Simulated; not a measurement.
## CsCl-type LaMg, displaced supercell: how far the plane-wave cutoff must go

Aim: find how far the plane-wave cutoff can be loosened while the forces stay near those of the strictest setting.

Main program and level: unnamed code; Kohn-Sham DFT, LDA, PAW, plane waves.

### 1. Set-up

The cell holds 54 atoms: 27 La and 27 Mg. Cell: a = 11.895 Å, b = 11.895 Å, c = 11.895 Å, α = 90.0°, β = 90.0°, γ = 90.0°. CsCl-type LaMg (a = 3.965 A), 3 x 3 x 3 conventional cells; every coordinate displaced by a Gaussian of 0.02 A.

### 2. The script

ASE makes the structure inside the script; the seeds are typed, so the same atoms come back each time. The 2×2×2 mesh is chosen so that along the periodic directions points times cell width come to 23.7 Å or more. A smearing of 0.15 eV suits a metal, where levels crowd the Fermi level. The highest cutoff serves as the reference; forces are the test that matters for later relaxations, while absolute energies converge more slowly and partly cancel in differences.

Input file scan.py:

```python
import time
import warnings
import numpy as np
from ase.build import bulk
import dft as az

warnings.simplefilter("ignore", az.DeckWarning)
u = bulk('LaMg', 'cesiumchloride', a=3.965, cubic=True)
atoms = u.repeat([3, 3, 3])
atoms.rattle(0.02, seed=70000)
atoms.wrap()
print(f"{len(atoms)} atoms ({atoms.get_chemical_formula()}), volume {atoms.get_volume():.1f} A^3")

base = (
    az.Crystal.from_ase(atoms)
    .calculation()
    .functional("lda")
    .kpoints(2, 2, 2)
    .occupations("methfessel_paxton", width=0.15)
    .forces()
    .band_table()
)

def gap_of(report):
    e = np.concatenate(report["eigenvalues_ev"]); f = np.concatenate(report["occupations"])
    f = f / f.max()  # a half-filled level counts on both sides, so the gap is then zero
    return e[f > 0.3].max(), e[f < 0.7].min()

rows = []
for cutoff in [250, 320, 420, 520]:
    start = time.time()
    try:
        r = base.basis(cutoff).run(threads=4).report
    except az.DftError as error:
        print(cutoff, 'failed:', str(error)[:110])
        continue
    homo, lumo = gap_of(r)
    rows.append((cutoff, r['free_energy_ev'] / len(atoms), np.array(r['forces_ev_ang']), max(lumo - homo, 0), np.nan, r['n_iterations'], time.time() - start))
    print(cutoff, f"F = {r['free_energy_ev']:.4f} eV, {r['n_iterations']} iterations, {time.time() - start:.0f} s", flush=True)

ref = rows[-1]
scale = np.sqrt(np.mean(ref[2] ** 2))
print(f"r.m.s. force of the reference: {scale:.3f} eV/A")
print("  cutoff  dE (meV/atom)  dF rms (meV/A)  dF (%)  gap (eV)  iter  time (s)")
for name, e, f, gap, p, n, t in rows:
    df = np.sqrt(np.mean((f - ref[2]) ** 2))
    print(f"{str(name):>8s} {1000 * (e - ref[1]):14.2f} {1000 * df:15.2f} {100 * df / scale:7.2f} {gap:9.3f} {n:5d} {t:9.1f}")
```

On the command line:

```
$ python scan.py
```

Output:

```text
54 atoms (La27Mg27), volume 1683.0 A^3
250 F = -215389.3976 eV, 8 iterations, 65 s
320 F = -215401.0998 eV, 8 iterations, 98 s
420 F = -215401.8319 eV, 8 iterations, 142 s
RunWarning: concurrent solve slots capped 4 → 2: at 4 slots the entry's largest phase would hold 15.73 GiB against the 13.95 GiB of host memory that it is priced against; at 2 slots it would hold 10.02 GiB; 3 slots would fit too [...]
520 F = -215401.8387 eV, 8 iterations, 192 s
r.m.s. force of the reference: 0.059 eV/A
  cutoff  dE (meV/atom)  dF rms (meV/A)  dF (%)  gap (eV)  iter  time (s)
     250         230.39            1.12    1.91     0.000     8      64.6
     320          13.68            0.19    0.33     0.000     8      98.4
     420           0.13            0.02    0.03     0.000     8     141.9
     520           0.00            0.00    0.00     0.000     8     192.2
```

Elapsed: 8.3 min, on 4 threads of Arm Neoverse V2, shared host; peak memory 12 GiB.

### 3. Outcome

```yaml
reference_run: 520, 3.2 min
r_m_s_force_component_of_the_reference: 0.0585 eV/Å
largest_r_m_s_force_difference: 1.12 meV/Å (250)
smallest_r_m_s_force_difference: 0.0157 meV/Å (420)
energy_differences: 0.126 to 230 meV/atom
```

In words: The cheapest setting whose forces lie within 1 % of the reference is 320 eV, at 0.51 times the reference's time. Bands overlap or touch in every run, so the cell is a metal at this level and any non-zero gap printed is a spacing between sampled levels. A metal needs a dense mesh, and this one wasn't tested. The library's default PAW files were made with PBE. Notices that the program raised in these runs, those on memory apart (the script silences some of them): cutoff below recommended.

[Logs are printed without paths, hosts, clocks, repeated set-up lines and the standing remarks that a program may print on its own settings, such as how far it seeks lower states.]

[Hosts, paths, dates, database ids (printed as entryN), source tags and the programs' standing remarks are cut or masked in the printed files.]

[Scripts of this kind were picked in part by their result: those with far moves, changed bonds, near-zero gaps or large misses at database cells are mostly left out.]
